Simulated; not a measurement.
**Ga2Se3 (Cc): band gap by G0W0 on LDA**

Aim: the quasiparticle gap of Ga2Se3 (Cc), starting from LDA.

Main program and level: unnamed code; LDA, then G0W0 on it, plane waves, PAW.

Report form: the programs' logs are mostly left out.

In doubt: masses and optical values from hybrid runs of this build are listed as unsure (in some of the runs), which bears on the screening that GW takes from such a start.

## 1. The structure

It takes space group Cc (No. 9, monoclinic). The conventional cell has a = 6.660 Å, b = 11.650 Å, c = 6.660 Å, α = 90.00°, β = 108.12°, γ = 90.00°. Nearest to Ga lie 4 Se at 2.32 to 2.47 Å. Nearest to Ga lie 4 Se at 2.34 to 2.48 Å. Nearest to Se lie 3 Ga at 2.47 Å. Se has 3 Ga at 2.42 to 2.48 Å nearest. Nearest to Se lie 2 Ga at 2.32 to 2.34 Å. Farther neighbours and most contacts between anions are not listed.

As a file:

```cif
data_structure
_symmetry_space_group_name_H-M 'Cc'
_symmetry_Int_Tables_number 9
_cell_length_a 6.6600
_cell_length_b 11.6500
_cell_length_c 6.6600
_cell_angle_alpha 90.000
_cell_angle_beta 108.120
_cell_angle_gamma 90.000
_cell_volume 491.12
loop_
_atom_site_label
_atom_site_type_symbol
_atom_site_symmetry_multiplicity
_atom_site_Wyckoff_symbol
_atom_site_fract_x
_atom_site_fract_y
_atom_site_fract_z
_atom_site_occupancy
Ga1 Ga 4 a 0.96990 0.75680 0.99670 1
Ga2 Ga 4 a 0.50000 0.92020 0.00000 1
Se1 Se 4 a 0.35890 0.74280 0.10730 1
Se2 Se 4 a 0.83220 0.58180 0.11160 1
Se3 Se 4 a 0.86880 0.92070 0.13680 1
```

The cell and positions come from the Crystallography Open Database and are kept as given unless a step says otherwise.

The logs state that the PAW files were generated under PBE.

## 2. Bands along the symmetry lines

Levels along a band path and on the mesh show where this functional puts the band edges.

This step: DFT, LDA, plane waves, PAW; PAW set soft_1.

The input, input.yaml:

```yaml
crystal:
  lattice:
    - [3.33, -5.825, 0.0]
    - [3.33, 5.825, 0.0]
    - [-2.0713146338, 0.0, 6.3297121331]
  atoms:
    - { symbol: Ga, position: [0.2131, 0.7267, 0.9967] }
    - { symbol: Ga, position: [0.7267, 0.2131, 0.4967] }
    - { symbol: Ga, position: [0.5798, 0.4202, 0.0] }
    - { symbol: Ga, position: [0.4202, 0.5798, 0.5] }
    - { symbol: Se, position: [0.6161, 0.1017, 0.1073] }
    - { symbol: Se, position: [0.1017, 0.6161, 0.6073] }
    - { symbol: Se, position: [0.2504, 0.414, 0.1116] }
    - { symbol: Se, position: [0.414, 0.2504, 0.6116] }
    - { symbol: Se, position: [0.9481, 0.7895, 0.1368] }
    - { symbol: Se, position: [0.7895, 0.9481, 0.6368] }
kpoints:
  mp_grid: { grid: [4, 4, 4] }
  band_path:
    path:
      - [[0.0, 0.0, 0.0], [-0.5, 0.5, 0.0], [-0.5, 0.5, 0.5], [0.0, 0.0, 0.5], [0.0, 0.0, 0.0]]
      - [[-0.5, 0.0, 0.5], [0.0, 0.0, 0.0], [-0.5, 0.0, 0.0]]
    npoints: 10
hamiltonian:
  xc: lda
  pseudopotentials: { kind: paw, paw: { folder: soft_1 }, xc_functional: pbe }
scf:
  occupations: { method: fermi_dirac, width: 0.02 }
  n_extra_bands: 7
output:
  eigenvalues: true
  write_density: true
  write_potential: true
  elf: true
  volumetric_format: npy
```

Launch:

```console
dft run input.yaml --threads 3 --pin off --max-ram 92160MiB --backend cuda --events-out ev --progress --plain --runs-dir out --devices 1 --max-vram 13GiB
```

Elapsed: 8.1 s, on 1 × NVIDIA H100 80GB HBM3 (shared by 6 runs) with 3 threads of AMD EPYC 7R13 (Zen 3), shared host; peak memory 1.1 GiB; 13 s of CPU time.

Numbers from this step:

| Item | Value |
| --- | --- |
| filled bands | 74 |
| gap | 0.9896 eV |
| valence top at | Γ |
| conduction bottom at | Γ |
| least direct gap | 0.9896 eV |

Over mesh and path the gap is 0.990 eV, direct, at k = Γ.

The electronic bands at the labelled points (eV, zero at the top of the highest nominally filled band):

```tsv
point	band 71	band 72	band 73	band 74	band 75	band 76	band 77	band 78
Γ	-0.98	-0.51	-0.19	0.00	0.99	1.61	2.40	2.86
halfway	-1.49	-0.79	-0.69	-0.14	1.72	2.11	2.38	2.74
Y	-1.21	-1.18	-0.67	-0.17	1.55	1.82	2.14	2.53
halfway	-1.55	-1.49	-0.82	-0.55	2.17	2.19	2.54	2.86
M	-1.75	-1.75	-0.86	-0.86	2.55	2.55	2.73	2.73
halfway	-1.37	-1.37	-0.66	-0.66	2.50	2.50	2.83	2.83
A	-0.94	-0.94	-0.41	-0.41	2.02	2.02	2.67	2.67
halfway	-1.02	-0.85	-0.41	-0.26	1.77	1.82	2.58	2.88
Γ	-0.98	-0.51	-0.19	0.00	0.99	1.61	2.40	2.86
jump to L2	-1.50	-1.22	-0.81	-0.51	1.45	1.84	2.14	2.56
halfway	-1.22	-1.12	-0.64	-0.36	1.96	2.23	2.32	2.47
Γ	-0.98	-0.51	-0.19	0.00	0.99	1.61	2.40	2.86
halfway	-1.55	-1.23	-0.56	-0.10	1.98	2.50	2.91	3.07
V2	-1.66	-1.46	-0.93	-0.19	2.33	2.49	2.59	3.14
```

Valence density in the ac plane of the conventional cell at fractional y = 0.243, with atoms of Ga and Se within 0.2 Å of it. It is the smooth field of the valence electrons, not physical close to the nuclei.

Ten steps, logarithmic in the rise over the least value, from '_' (0 e/Å³) to '@' (46 e/Å³), each cell a mean:
```
____________..==####==..__..........__
____________..::==--..________________
______________......__________________
____________........__________________
__________....::::..__________________
________....--==--..__________________
....__....--##%%++::..______________..
--::....::++%%%%==..______________..--
##--....::==**++::..____________..==%%
##--......::::::..______________::##@@
==..______....__________________::++**
..______________________________..::::
________________________________......
..____________________________........
..__________________________....::::::
..________________________....==****--
..______________............::##@@%%--
..____________..==++==......--##%%**::
____________..--##%%++::....::--==::..
```
Columns run along a (6.7 Å), rows up along c (6.7 Å), edges of the conventional cell, whose origin can differ from the input's. Atoms in or near the plane, at fractional coordinates: Ga at (0.47, 0.00), Ga at (0.97, 0.50), Se at (0.86, 0.11), Se at (0.36, 0.61).

Electrostatic potential energy in the ac plane of the conventional cell at fractional y = 0.243, with atoms of Ga and Se within 0.2 Å of it. With pseudopotentials it is smooth inside the atoms' cores, unlike the true potential.

Ten even steps from '0' (-12 eV) to '9' (29 eV), each cell a mean:
```
5555542699524321134
5555542354234444455
5555543222345555555
5555544334455555555
5555442113455555555
4444410001455555554
2234204610355555432
5223017711455554324
9523002103455554269
9423200034555543399
6234433445555542289
2345555555555543222
3455555555555544322
4455555555555544323
3455555554445441000
2455555443344410330
2455554322223204960
3555543258623204720
4555542499823200002
```
Columns run along a (6.7 Å; values clipped at the 3rd and 97th percentile), rows up along c (6.7 Å), edges of the conventional cell, whose origin can differ from the input's. Atoms in or near the plane, at fractional coordinates: Ga at (0.47, 0.00), Ga at (0.97, 0.50), Se at (0.86, 0.11), Se at (0.36, 0.61).

## 3. G0W0 on the 4×4×2 mesh

G0W0 replaces the xc potential by a self-energy built once from the orbitals of the start. Levels are corrected in the window of bands that the input names, at points of the mesh.

This step: G0W0 on LDA, plane waves, PAW; PAW set soft_1.

input.yaml, the sections that differ from step 2:

```yaml
kpoints:
  mp_grid: { grid: [4, 4, 2] }
scf:
  occupations: { method: fixed }
gw:
  n_empty_bands: 1024
  ecut_chi: 150.0
  qp_bands: [v3, c3]
  qp_kpoints: band_edges
  screening: { model: contour_deformation }
# crystal, hamiltonian: as in step 2
# output: removed
```

Elapsed: 2.2 min, on 1 × NVIDIA H100 80GB HBM3 (shared by 6 runs) with 3 threads; peak memory 4.9 GiB.

This step gave:

| Property | Result |
| --- | --- |
| bands summed | 1098 |
| RPA ε∞ on this mesh (eigenvalues) | 8.689, 9.213, 11.66 |
| plane waves in the screening matrix | 1033 |
| q-points in the mesh | 32 |
| G0W0 gap over the corrected points | 2.046 eV |
| k of the valence top | 0, 0, 0 |
| k of the conduction bottom | 0, 0, 0 |
| starting gap on the mesh | 0.9838 eV |
| Z at the valence top | 0.7374 |
| Z at the conduction bottom | 0.7719 |
| least direct G0W0 gap over the corrected points | 2.046 eV |

Over 10 of 14 irreducible mesh points the G0W0 gap is 2.046 eV, direct, at k = Γ. The LDA gap of this run on the mesh is 0.984 eV. The two states that bound the G0W0 gap lie that far apart at the start, so the correction of the gap is 2.046 − 0.984 = +1.062 eV. The start of this run differs from the step before in mesh (4×4×4 and 4×4×2).

Labels follow the order of the start: v1 is the top filled band, c1 the lowest empty one; levels that stay degenerate share a row, the window can cut a multiplet, doubted levels are not marked in this list, bands outside the window were not corrected, and the list may be a part of the corrected levels. The levels before and after the correction (eV, zero at the valence-band top of each column):

```tsv
	conduction bottom	valence top
Kohn-Sham	0.98	0.00
G0W0	2.05	0.00
```

```tsv
	level	occupation	energy (eV)
Kohn-Sham	Γ v3	2	-0.514
Kohn-Sham	Γ v2	2	-0.192
Kohn-Sham	Γ v1	2	0.000
Kohn-Sham	Γ c1	0	0.984
Kohn-Sham	Γ c2	0	1.601
Kohn-Sham	Γ c3	0	2.396
G0W0	Γ v3	2	-0.472
G0W0	Γ v2	2	-0.164
G0W0	Γ v1	2	0.000
G0W0	Γ c1	0	2.046
G0W0	Γ c2	0	2.650
G0W0	Γ c3	0	3.388
```

The parts of the quasiparticle energy for the two states that bound the G0W0 gap, in eV on the run's own scale (QP = start + Σx + Σc − Vxc, with Σc at the quasiparticle energy):

```tsv
edge	k	band	start	Σx	Σc	Vxc	Z	QP
valence top	Γ	74	6.512	−18.005	1.734	−15.732	0.737	5.972
conduction bottom	Γ	75	7.496	−10.750	−3.593	−14.864	0.772	8.018
```

## 4. Spin-orbit coupling in LDA

This run has two-component orbitals with spin-orbit coupling.

This step: DFT, LDA with spin-orbit coupling, plane waves, PAW; PAW set soft_1.

input.yaml: that of step 3 with these lines changed.

```diff
@@ -17,13 +17,22 @@
 kpoints:
-  mp_grid: { grid: [4, 4, 2] }
+  mp_grid: { grid: [4, 4, 4] }
+  band_path:
+    path:
+      - [0.0, 0.0, 0.0]
+      - [-0.5, 0.5, 0.0]
+      - [-0.5, 0.5, 0.5]
+      - [0.0, 0.0, 0.5]
+      - [-0.5, 0.0, 0.5]
+      - [-0.5, 0.0, 0.0]
+    npoints: 1
 hamiltonian:
   xc: lda
-  pseudopotentials: { kind: paw, paw: { folder: soft_1 }, xc_functional: pbe }
+  pseudopotentials: { kind: paw_fr, paw: { folder: soft_1 }, xc_functional: pbe }
 scf:
-  occupations: { method: fixed }
-gw:
-  n_empty_bands: 1024
-  ecut_chi: 150.0
-  qp_bands: [v3, c3]
-  qp_kpoints: band_edges
-  screening: { model: contour_deformation }
+  occupations: { method: fermi_dirac, width: 0.02 }
+  n_extra_bands: 14
+magnetization:
+  noncollinear: true
+  spin_orbit: true
+output:
+  eigenvalues: true
```

Wall time 12 s (1 × NVIDIA H100 80GB HBM3 (shared by 6 runs) with 3 threads); peak memory 1.2 GiB.

Numbers from this step:

| Property | Result |
| --- | --- |
| gap | 0.9335 eV |
| valence top at | Γ |
| conduction bottom at | Γ |
| least direct gap | 0.9335 eV |

Over mesh and listed points the gap is 0.934 eV, direct, at k = Γ. LDA+SOC against LDA: 0.934 − 0.990 = −0.056 eV, with the same mesh, set of files (read in its fully relativistic form for the spin-orbit run) and cutoff, and both edges at the same k points. The spin-orbit run sees mesh and listed points alone, so its gap is an upper bound: the coupling can move an edge off these points, the more so as this crystal has no centre of inversion, and the change over the zone, its sign included where it is small, is not known.

## 5. The runs together

Each gap is the least one over the points named; times are wall times on shared hosts, not benchmarks. A G0W0 time includes the run's own self-consistent start. Runs with listed points see these and the mesh alone, so an edge that moves elsewhere is missed. Rows marked * are further runs, not shown as steps, whose inputs differ from the G0W0 step on the same start in the columns given; solver thresholds can differ too.

```tsv
level	mesh	files, cutoff	bands summed, screening	points	gap (eV)	valence top	conduction bottom	least direct gap (eV)	time
LDA	4×4×4	soft_1 PAW, 420 eV	-	mesh and path	0.990	Γ	Γ	0.990	8.1 s
LDA+SOC	4×4×4	soft_1 PAW, 420 eV	-	mesh and listed points	0.934	Γ	Γ	0.934	12 s
G0W0@LDA*	4×4×2	soft_1 PAW, 420 eV	242, 45 eV	10 of 14 irreducible mesh points	2.046	Γ	Γ	2.046	21 s
G0W0@LDA*	4×4×2	soft_1 PAW, 420 eV	550, 90 eV	10 of 14 irreducible mesh points	2.045	Γ	Γ	2.045	63 s
G0W0@LDA	4×4×2	soft_1 PAW, 420 eV	1098, 150 eV	10 of 14 irreducible mesh points	2.046	Γ	Γ	2.046	2.2 min
G0W0@LDA*	2×2×2	soft_1 PAW, 420 eV	550, 90 eV	all 6 irreducible mesh points	1.937	Γ	Γ	1.937	22 s
G0W0@LDA*	4×4×2	soft_1 PAW, 420 eV	550, 90 eV, plasmon pole	10 of 14 irreducible mesh points	2.114	Γ	Γ	2.114	59 s
```

## 6. Summary of results

| Property | Result |
| --- | --- |
| LDA gap over mesh and path | 0.990 eV, direct, at k = Γ |
| G0W0@LDA gap over 10 of 14 irreducible mesh points | 2.046 eV, direct, at k = Γ |
| LDA+SOC gap over mesh and listed points | 0.934 eV |
| GW settings | 4×4×2 mesh, 1024 empty bands, screening to 150 eV, PAW set soft_1 files |
| known limits | finite bands, screening cutoff and k mesh; no spin-orbit coupling in G0W0; d shells not analysed |

**Reading.** Over 10 of 14 irreducible mesh points the G0W0 gap is 2.046 eV, direct, at k = Γ. The LDA gap of this run on the mesh is 0.984 eV. The two states that bound the G0W0 gap lie that far apart at the start, so the correction of the gap is 2.046 − 0.984 = +1.062 eV. The valence state moves by 5.972 − 6.512 = −0.540 eV and the conduction state by 8.018 − 7.496 = +0.522 eV, on the run's own scale; with 242 bands the edge states move by +0.030 and +1.093 eV, so the split between the edges depends on the bands and cutoff. Both edges that LDA shows over mesh and path lie at k points where levels were corrected. Levels at other points were not corrected, so a lower G0W0 gap elsewhere in the zone is not ruled out. From 242 bands and 45 eV to 1098 bands and 150 eV the gap moves by 2.046 − 2.046 = +0.000 eV (rung by rung 2.046, 2.045, 2.046 eV); bands and screening cutoff rise together, so their parts are not told apart. The three highest rungs (2.046, 2.045, 2.046 eV) lie within 0.01 eV and show no trend, so no line is drawn. With the 2×2×2 mesh in place of the 4×4×2 mesh and all else as in the G0W0@LDA row with 550 bands, the gap differs by 1.937 − 2.045 = −0.108 eV, and that of the start by 0.978 − 0.984 = −0.006 eV. With the plasmon pole model in place of the contour deformation model and all else as in the G0W0@LDA row with 550 bands, the gap differs by 2.114 − 2.045 = +0.069 eV. G0W0 on other starts in this series, not shown as steps and not all at these settings: 2.654 eV on HSE06 (4×4×2, soft_1 PAW, 550 bands, 90 eV) and 2.849 eV on PBE0 (4×4×2, soft_1 PAW, 550 bands, 90 eV). LDA+SOC against LDA: 0.934 − 0.990 = −0.056 eV, with the same mesh, set of files (read in its fully relativistic form for the spin-orbit run) and cutoff, and both edges at the same k points. The spin-orbit run sees mesh and listed points alone, so its gap is an upper bound: the coupling can move an edge off these points, the more so as this crystal has no centre of inversion, and the change over the zone, its sign included where it is small, is not known. What spin-orbit coupling does to the G0W0 levels was not computed, so no sum with the G0W0 gap is formed. The G0W0 runs are scalar-relativistic. One-shot GW is known to converge slowly in bands for compounds with shallow d shells. The cell holds Ga; the filling of the d shell and its place against the gap were not analysed here. G0W0@LDA runs of this series with other atomic data on the same mesh, not shown as steps, give 2.048 eV (hard PAW, 1020 eV, 566 bands, screening to 90 eV; the table's row with the same empty bands and screening cutoff has 2.045 eV); where bands and cutoffs differ too, the part of the files is not isolated.

[Paths, hosts, dates, memory and timing lines, banners, echoed tables and standing remarks are left out of the program output.]

[Logs are printed without paths, hosts, clocks, repeated set-up lines and the standing remarks that a program may print on its own settings, such as how far it seeks lower states.]

[Runs of the session that timed out or met a known fault of the program may be left out.]

[Cells called generated may have been cut or substituted from an entry of the Crystallography Open Database or the Materials Project.]

[Hosts, paths, dates, database ids (printed as entryN), source tags and the programs' standing remarks are cut or masked in the printed files.]

[Where an RPA ε∞ is given, it is that of the G0W0 mesh and is not shown converged in it. Names of k-points follow the symmetry that the program found, which can be lower than the space group named. Band edges on a path are those of the sampled points; other points can move an edge, and change direct to indirect where valleys lie close.]

[Hybrid gaps are those of their k-mesh and are not shown converged in it.]
